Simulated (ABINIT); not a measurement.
Related calculations, starting from SiC (Moissanite).

It takes space group P6_3mc (No. 186, hexagonal). Conventional cell: a = 3.076 Å, b = 3.076 Å, c = 5.048 Å, α = 90.00°, β = 90.00°, γ = 120.00°. Nearest to Si lie 4 C at 1.87 to 1.94 Å. Nearest to C lie 4 Si at 1.87 to 1.94 Å. Farther neighbours are not listed.

```
Si C
1.0
     3.07600    0.00000    0.00000
    -1.53800    2.66389    0.00000
     0.00000    0.00000    5.04800
Si C
2 2
Direct
  0.33333 0.66667 0.00000
  0.66667 0.33333 0.50000
  0.33333 0.66667 0.38500
  0.66667 0.33333 0.88500
```

The cell and positions come from the Crystallography Open Database and are kept as given unless a step says otherwise.

Binding of the lowest exciton below the direct gap on several meshes. The term is the screened Coulomb energy of one cell of the mesh. Program: ABINIT 10.8.3.

```tsv
run	mesh cell's Coulomb term (eV)	binding (eV)
12×12×8	0.1604	0.175
12×12×6	0.1765	0.193
9×9×6	0.2139	0.249
6×6×4	0.3208	0.326
```

Fit the values against the mesh cell's Coulomb term by a straight line and predict the withheld run, 9×9×4 (mesh cell's Coulomb term = 0.2448). How good is the prediction?

Least squares: the means are x = 0.2179 and y = 0.236 eV; Σ(x − x̄)(y − ȳ) = 0.0145 and Σ(x − x̄)² = 0.01562, so the slope is 0.9285.

binding: 0.033 +0.9285 x eV, with an r.m.s. residual of 0.010 eV. It predicts 0.261 eV; the run gave 0.280 eV, a miss of +0.019 eV, 13 % of the range of the series. The form holds roughly.

With all rows in place the slope between neighbours lies between +0.6029 and +1.493, so the series is no line and its intercept is not to be trusted; the two rows nearest to it give -0.002 eV.

The binding follows the mesh's own term while the mesh is too coarse to resolve the exciton, and levels off only beyond that, so no converged binding can be read from this line.

Limits: not at the basis limit.

Wall times in the study that this comes from, which may hold more runs than are used here (ABINIT, PBE, SiC, 4 atoms, cutoff 37 Ha), all on 4 MPI ranks of Arm Neoverse V2, shared host:

| run | k-mesh | bands | empty bands | screening cutoff | wall time |
| --- | --- | --- | --- | --- | --- |
| SCF | 6×6×4 | – | – | – | 6.7 s |
| states at fixed density | 6×6×4 | 109 | – | – | 1.7 min |
| BSE | 6×6×4 | 9 | 1 | 3 Ha | 4.4 s |
| states at fixed density | 9×9×4 | 20 | – | – | 7 s |
| BSE | 9×9×4 | 9 | 1 | 3 Ha | 12 s |
| states at fixed density | 9×9×6 | 20 | – | – | 8.7 s |
| BSE | 9×9×6 | 9 | 1 | 3 Ha | 24 s |
| states at fixed density | 12×12×6 | 20 | – | – | 13 s |
| BSE | 12×12×6 | 9 | 1 | 3 Ha | 78 s |
| states at fixed density | 12×12×8 | 20 | – | – | 15 s |
| BSE | 12×12×8 | 9 | 1 | 3 Ha | 2.4 min |

Each time is that of one step. Some steps read the files of earlier runs, which need not all be listed here.

[Paths, hosts, dates, memory and timing lines, banners, echoed tables and standing remarks are left out of the program output.]

[Logs are printed without paths, hosts, clocks, repeated set-up lines and the standing remarks that a program may print on its own settings, such as how far it seeks lower states.]

[Runs of the session that timed out or met a known fault of the program may be left out.]

[Hosts, paths, dates, database ids (printed as entryN), source tags and the programs' standing remarks are cut or masked in the printed files.]

[G0W0 gaps are taken among the corrected bands and points alone; a level outside them can change the order at an edge.]

[Where the unnamed code stands beside ABINIT at settings called matched, ABINIT's density can come from a denser mesh and the files from another edition; pairs whose starting gaps differed by over 0.03 eV were left out, so agreement reads better than it is.]
